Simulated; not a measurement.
# The GaP/InP superlattice along [001]: levels across the interface, part 2 of 2

Aim: core levels and layer-resolved states across the GaP/InP superlattice along [001]. Spin–orbit coupling is left out of the bands throughout.

DFT, LDA, plane-wave PAW, scalar-relativistic; PAW set soft_1.

So far: The starting structure; Relaxing the atoms; Layer-resolved bands, DOS and potential.

## 3. Layer-resolved bands, DOS and potential (continued)

Shapes are the site's partial DOS without matrix elements, which overweights lines from ligand s bands. The intensity by emission energy less the core level's binding energy, zero at the valence-band maximum; read off at these points; 7 of 10 lines; values in % of the unpolarised maximum:

| emission energy less the core level's binding energy (eV) | Ga K-beta valence | Ga K-beta valence, E along x | Ga K-beta valence, E along y | Ga K-beta valence, E along z | Ga L3-N1 | P K-beta | P K-beta, E along x |
| --- | --- | --- | --- | --- | --- | --- | --- |
| -16.50 | 3.33 | 3.56 | 3.57 | 2.85 | 1.40 | 0.540 | 0.553 |
| -16.00 | 3.96 | 4.25 | 4.25 | 3.39 | 1.69 | 0.743 | 0.763 |
| -15.50 | 4.77 | 5.12 | 5.12 | 4.07 | 2.12 | 1.16 | 1.20 |
| -15.00 | 5.68 | 6.10 | 6.11 | 4.83 | 2.67 | 1.89 | 1.94 |
| -14.50 | 6.65 | 7.15 | 7.16 | 5.63 | 3.28 | 2.51 | 2.56 |
| -14.00 | 7.85 | 8.46 | 8.47 | 6.60 | 4.11 | 2.22 | 2.26 |
| -13.50 | 9.65 | 10.4 | 10.4 | 8.08 | 5.64 | 1.49 | 1.52 |
| -13.00 | 12.5 | 13.6 | 13.6 | 10.4 | 8.71 | 1.18 | 1.21 |
| -12.50 | 17.1 | 18.5 | 18.5 | 14.1 | 14.8 | 1.22 | 1.26 |
| -12.00 | 23.5 | 25.6 | 25.6 | 19.4 | 23.7 | 1.54 | 1.60 |
| -11.50 | 31.6 | 34.4 | 34.4 | 26.0 | 31.8 | 2.10 | 2.18 |
| -11.00 | 39.9 | 43.5 | 43.6 | 32.6 | 37.2 | 2.77 | 2.87 |
| -10.50 | 45.9 | 50.2 | 50.3 | 37.3 | 38.1 | 3.29 | 3.41 |
| -10.22 | 47.1 | 51.5 | 51.5 | 38.2 | 35.4 | 3.40 | 3.51 |
| -10.00 | 46.4 | 50.7 | 50.7 | 37.7 | 31.7 | 3.35 | 3.46 |
| -9.50 | 40.3 | 43.7 | 43.7 | 33.5 | 22.0 | 2.95 | 3.04 |
| -9.00 | 31.5 | 33.9 | 33.8 | 26.9 | 15.8 | 2.71 | 2.83 |
| -8.50 | 24.8 | 26.4 | 26.4 | 21.5 | 14.9 | 3.10 | 3.30 |
| -8.00 | 21.6 | 22.9 | 22.9 | 19.0 | 19.4 | 4.32 | 4.70 |
| -7.50 | 21.7 | 22.8 | 22.8 | 19.4 | 33.8 | 7.40 | 8.32 |
| -7.00 | 24.7 | 25.9 | 25.9 | 22.3 | 64.9 | 14.9 | 16.9 |
| -6.50 | 29.2 | 30.6 | 30.6 | 26.5 | 96.5 | 27.0 | 29.1 |
| -6.00 | 33.1 | 34.8 | 34.8 | 29.7 | 91.6 | 36.4 | 37.6 |
| -5.50 | 36.5 | 38.6 | 38.6 | 32.3 | 64.3 | 35.0 | 35.9 |
| -5.00 | 42.2 | 44.5 | 44.5 | 37.5 | 44.1 | 28.7 | 29.4 |
| -4.50 | 53.5 | 56.1 | 56.1 | 48.2 | 32.3 | 28.4 | 29.1 |
| -4.00 | 70.7 | 73.9 | 73.9 | 64.3 | 26.2 | 40.5 | 41.6 |
| -3.50 | 87.7 | 91.7 | 91.8 | 79.7 | 23.7 | 62.0 | 63.8 |
| -3.00 | 97.8 | 102 | 102 | 89.4 | 21.4 | 78.9 | 80.6 |
| -2.72 | 99.9 | 104 | 104 | 92.3 | 19.8 | 87.5 | 88.7 |
| -2.62 | 100.0 | 103 | 103 | 93.0 | 19.1 | 90.5 | 91.4 |
| -2.50 | 99.6 | 103 | 103 | 93.4 | 18.3 | 93.7 | 94.2 |
| -2.42 | 99.1 | 102 | 102 | 93.5 | 17.7 | 95.6 | 95.9 |
| -2.00 | 92.8 | 94.0 | 94.0 | 90.4 | 14.4 | 99.9 | 98.5 |
| -1.50 | 78.2 | 77.7 | 77.7 | 79.3 | 10.7 | 92.5 | 88.6 |
| -1.00 | 59.8 | 58.4 | 58.3 | 62.6 | 7.35 | 71.1 | 65.3 |
| -0.50 | 41.9 | 40.6 | 40.6 | 44.6 | 4.62 | 41.0 | 36.1 |
| 0.00 | 28.2 | 27.4 | 27.4 | 29.8 | 2.98 | 17.7 | 15.4 |
| 0.50 | 19.3 | 18.9 | 18.9 | 20.1 | 2.15 | 7.87 | 7.12 |
| 1.00 | 13.9 | 13.7 | 13.7 | 14.3 | 1.70 | 4.67 | 4.36 |

Window up to 3.8 eV. Shell moments, by row:

| element | shell | occupied states an atom | centre of occupied part (eV) | rms width of occupied part (eV) | centre up to the window's top (eV) | rms width up to the window's top (eV) |
| --- | --- | --- | --- | --- | --- | --- |
| Ga | 4s | 1.108 | -7.101 | 2.727 | -4.004 | 4.956 |
| Ga | 4p | 1.815 | -5.048 | 3.598 | -2.528 | 4.654 |
| Ga | 3d | 9.991 | -14.85 | 0.6538 | -14.84 | 0.7271 |
| P | 3s | 1.39 | -9.492 | 2.591 | -7.153 | 5.281 |
| P | 3p | 3.744 | -3.176 | 2.275 | -2.273 | 2.972 |
| In | 5s | 1.059 | -6.421 | 2.679 | -3.18 | 4.84 |
| In | 5p | 1.693 | -4.816 | 3.629 | -2.295 | 4.638 |
| In | 4d | 9.976 | -14.17 | 1.017 | -14.15 | 1.131 |

The spectra weight each projected shell by its atomic cross section (Dirac–Hartree–Slater) and angular factor, for linear light with the analyser at 10° from the polarisation. Broadening, on top of any smearing of the DOS itself: a Gaussian of 0.15 eV and a Lorentzian of 0.1 eV plus 0.05 times the binding energy (full widths), Fermi edge at 300 K. Curves are cut 10 eV under the photon energy, above any shell that the free atom's threshold puts out of reach, or at the lower edge of the window: 11.2 eV at 21.2 eV, 16.8 eV at 60 eV, 16.8 eV at 1486.7 eV and 16.8 eV at 5950 eV. Dipole terms alone, which is rough above 3 keV; no background, satellites or final-state effects.

How the area divides among the shells (%):

| shell | 21.2 eV | 60 eV | 1486.7 eV | 5950 eV |
| --- | --- | --- | --- | --- |
| Ga 4s | 0.2 | 0.3 | 1.7 | 7.9 |
| Ga 4p | 15.0 | 0.0 | 0.9 | 1.4 |
| Ga 3d | 0.0 | 12.0 | 25.9 | 8.5 |
| P 3s | 4.6 | 2.3 | 5.4 | 14.6 |
| P 3p | 65.4 | 4.3 | 2.1 | 1.2 |
| In 5s | 0.0 | 0.2 | 1.4 | 8.2 |
| In 5p | 14.8 | 0.1 | 1.0 | 3.3 |
| In 4d | 0.0 | 80.8 | 61.7 | 55.0 |

Regions along c: GaP middle from 2.4 to 6.2 Å, InP middle from 12.9 to 16.9 Å.

The largest force component on a free atom is 0.011 eV/Å, so the atoms are at rest for these settings too.

## 4. An end member: GaP

System of this step: GaP. It takes space group I-4m2 (No. 119, tetragonal). The conventional cell has a = 4.144 Å, b = 4.144 Å, c = 4.999 Å, α = 90.00°, β = 90.00°, γ = 90.00°. Nearest to Ga lie 4 P at 2.42 Å. P has 4 Ga at 2.42 Å nearest. Farther neighbours are not listed.

The pure end member fixes one end of the scale.

input.yaml reads:

```yaml
crystal:
  lattice:
    - [4.1443528445, 0.0, 0.0]
    - [0.0, 4.1443528445, 0.0]
    - [0.0, 0.0, 4.99895]
  atoms:
    - { symbol: Ga, position: [0.0, 0.0, 0.0] }
    - { symbol: P, position: [0.5, 0.0, 0.25] }
    - { symbol: Ga, position: [0.5, 0.5, 0.5] }
    - { symbol: P, position: [0.0, 0.5, 0.75] }
kpoints:
  mp_grid: { grid: [8, 8, 6] }
scf:
  occupations: { method: fermi_dirac, width: 0.02 }
  n_extra_bands: 8
hamiltonian:
  xc: lda
  pseudopotentials: { kind: paw, paw: { folder: soft_1 }, xc_functional: pbe }
output:
  forces: true
  stress: true
  write_potential: true
  volumetric_format: []
  dos:
    projected: true
    de: 0.05
    e_range: [-30, 12]
    nscf_kmesh: { grid: [12, 12, 10] }
```

Command:

```sh
dft run input.yaml --threads 4 --pin off --max-ram 11264MiB --backend cpu --events-out ev --progress --plain --runs-dir out
```

The job ended after 10 s (4 threads of Arm Neoverse V2, shared host; peak memory 0.45 GiB).

Numbers from this step:

```yaml
free_energy: -8867.0883 eV
fermi_energy: 6.645 eV
symmetry_operations: 16
pressure: -7.074 GPa
gap_on_the_k_mesh: 0.1895 eV
share_of_occupied_states_in_no_projected_shell: 0.0022 of the occupied states in the window
```

From the valence-band maximum. Table of planar mean, electrostatic potential by z:

| z (Å) | planar mean, electrostatic potential (eV) |
| --- | --- |
| 0.00 | 2.26 |
| 0.14 | 1.95 |
| 0.28 | 1.12 |
| 0.42 | -0.107 |
| 0.56 | -1.56 |
| 0.69 | -2.90 |
| 0.83 | -3.78 |
| 0.97 | -4.17 |
| 1.11 | -4.35 |
| 1.25 | -4.44 |
| 1.39 | -4.35 |
| 1.53 | -4.17 |
| 1.67 | -3.78 |
| 1.81 | -2.90 |
| 1.94 | -1.56 |
| 2.08 | -0.107 |
| 2.22 | 1.12 |
| 2.36 | 1.95 |
| 2.50 | 2.26 |
| 2.64 | 1.95 |
| 2.78 | 1.12 |
| 2.92 | -0.107 |
| 3.05 | -1.56 |
| 3.19 | -2.90 |
| 3.33 | -3.78 |
| 3.47 | -4.17 |
| 3.61 | -4.35 |
| 3.75 | -4.44 |
| 3.89 | -4.35 |
| 4.03 | -4.17 |
| 4.17 | -3.78 |
| 4.30 | -2.90 |
| 4.44 | -1.56 |
| 4.58 | -0.107 |
| 4.72 | 1.12 |
| 4.86 | 1.95 |

Recipe: projected DOS times atomic cross section and asymmetry factor (linear light, 54.7° from the polarisation), occupied states only, Fermi edge at 77 K, a Lorentzian width of 0.05 eV growing by 0 eV per eV of binding energy, and a resolution of 0.6 eV. Curves are cut 10 eV under the photon energy, above any shell that the free atom's threshold puts out of reach, or at the lower edge of the window: 11.2 eV at 21.2 eV, 16.6 eV at 40.8 eV, 16.6 eV at 1486.7 eV and 16.6 eV at 5414.7 eV. Matrix elements of the solid and inelastic losses aren't modelled, nor non-dipole terms, which matter above 3 keV.

Share of each shell in the spectrum's area (%), by photon energy:

| shell | 21.2 eV | 40.8 eV | 1486.7 eV | 5414.7 eV |
| --- | --- | --- | --- | --- |
| Ga 4s | 0.4 | 1.5 | 3.7 | 20.7 |
| Ga 4p | 28.3 | 1.3 | 2.2 | 5.4 |
| Ga 3d | 0.0 | 80.2 | 84.8 | 50.9 |
| P 3s | 4.0 | 6.0 | 5.9 | 19.6 |
| P 3p | 67.3 | 11.0 | 3.3 | 3.4 |

## 5. An end member: InP

System of this step: InP. Symmetry: F-43m, No. 216, cubic system. The conventional cell has a = 5.861 Å, b = 5.861 Å, c = 5.861 Å, α = 90.00°, β = 90.00°, γ = 90.00°. In has 4 P at 2.54 Å nearest. P has 4 In at 2.54 Å nearest. Farther neighbours are not listed.

input.yaml, the sections that differ from step 4:

```yaml
crystal:
  lattice:
    - [4.1443528445, 0.0, 0.0]
    - [0.0, 4.1443528445, 0.0]
    - [0.0, 0.0, 5.861]
  atoms:
    - { symbol: In, position: [0.0, 0.0, 0.0] }
    - { symbol: P, position: [0.5, 0.0, 0.25] }
    - { symbol: In, position: [0.5, 0.5, 0.5] }
    - { symbol: P, position: [0.0, 0.5, 0.75] }
output:
  forces: true
  stress: true
  write_potential: true
  volumetric_format: []
  dos:
    projected: true
    de: 0.05
    e_range: [-30, 12]
    nscf_kmesh: { grid: [12, 12, 8] }
# kpoints, scf, hamiltonian: as in step 4
```

Elapsed: 11 s, on 4 threads; peak memory 0.45 GiB; 41 s of CPU time.

Numbers from this step:

- free energy: -12367.2010 eV
- Fermi energy: 7.026 eV
- pressure: -1.203 GPa
- gap on the k-mesh: 0.4798 eV
- share of occupied states in no projected shell: 0.0024 of the occupied states in the window

From the valence-band maximum. Planar mean, electrostatic potential against z:

| z (Å) | planar mean, electrostatic potential (eV) |
| --- | --- |
| 0.00 | -4.20 |
| 0.15 | -4.09 |
| 0.44 | -3.28 |
| 0.59 | -2.73 |
| 0.73 | -2.37 |
| 1.03 | -2.79 |
| 1.17 | -3.28 |
| 1.32 | -3.63 |
| 1.61 | -3.63 |
| 1.76 | -3.28 |
| 1.90 | -2.79 |
| 2.20 | -2.37 |
| 2.34 | -2.73 |
| 2.49 | -3.28 |
| 2.78 | -4.09 |
| 2.93 | -4.20 |
| 3.22 | -3.77 |
| 3.37 | -3.28 |
| 3.52 | -2.73 |
| 3.81 | -2.41 |
| 3.96 | -2.79 |
| 4.10 | -3.28 |
| 4.40 | -3.74 |
| 4.54 | -3.63 |
| 4.69 | -3.28 |
| 4.98 | -2.41 |
| 5.13 | -2.37 |
| 5.27 | -2.73 |
| 5.57 | -3.77 |
| 5.71 | -4.09 |

The spectra weight each projected shell by its atomic cross section (Dirac–Hartree–Slater) and angular factor, for linear light with the analyser at 54.7° from the polarisation. Broadening, on top of any smearing of the DOS itself: a Gaussian of 0.15 eV and a Lorentzian of 0.05 eV plus 0.05 times the binding energy (full widths), Fermi edge at 300 K. Curves are cut 10 eV under the photon energy, above any shell that the free atom's threshold puts out of reach, or at the lower edge of the window: 11.2 eV at 21.2 eV, 15.8 eV at 60 eV, 15.8 eV at 1486.7 eV and 15.8 eV at 5950 eV. Dipole terms alone, which is rough above 3 keV; no background, satellites or final-state effects.

Share of each shell in the spectrum's area (%), by photon energy:

| shell | 21.2 eV | 60 eV | 1486.7 eV | 5950 eV |
| --- | --- | --- | --- | --- |
| In 5s | 0.4 | 0.1 | 1.6 | 7.6 |
| In 5p | 27.6 | 0.1 | 1.2 | 3.7 |
| In 4d | 0.0 | 96.8 | 92.2 | 80.7 |
| P 3s | 4.4 | 0.8 | 3.2 | 6.8 |
| P 3p | 67.6 | 2.1 | 1.8 | 1.1 |

## 6. What came out

In words: No offset is given: the bulk runs kept a spacing along [001] that differs by 1.3 % from that of the relaxed layers, so they aren't the layers' strain state. A full set of core levels wasn't obtained in this session. At 21.2 eV the valence spectrum has its highest listed peaks within 10.8 eV at 1.5 eV (P 3p), 2.0 eV (P 3p) and 5.8 eV (P 3p). At 1486.7 eV the valence spectrum has its highest listed peaks within 13 eV at 2.5 eV (mixed, P 3p leading), 5.8 eV (mixed, In 5s leading) and 9.9 eV (P 3s), and the deeper In 4d line at 14.3 eV is higher still (without the spin–orbit splitting that a measurement shows). The shell named is the one with most of the intensity, cross sections included, not always the one with most states there. In the main run, from 1486.7 eV towards hard X-rays the P 3s share grows by 9 points, as its cross section falls more slowly with photon energy than those of the shells it gains on. Semilocal functionals put filled localised shells such as Ga 3d too near the top of the filled states. Spin–orbit coupling is left out, which matters for the heavy atoms here.

[Logs are printed without paths, hosts, clocks, repeated set-up lines and the standing remarks that a program may print on its own settings, such as how far it seeks lower states.]

[Hosts, paths, dates, database ids (printed as entryN), source tags and the programs' standing remarks are cut or masked in the printed files.]

[Maps of the electrostatic potential energy from the program leave out the sawtooth potential of an applied field or a dipole correction, so their vacuum need not be flat; work functions include it.]
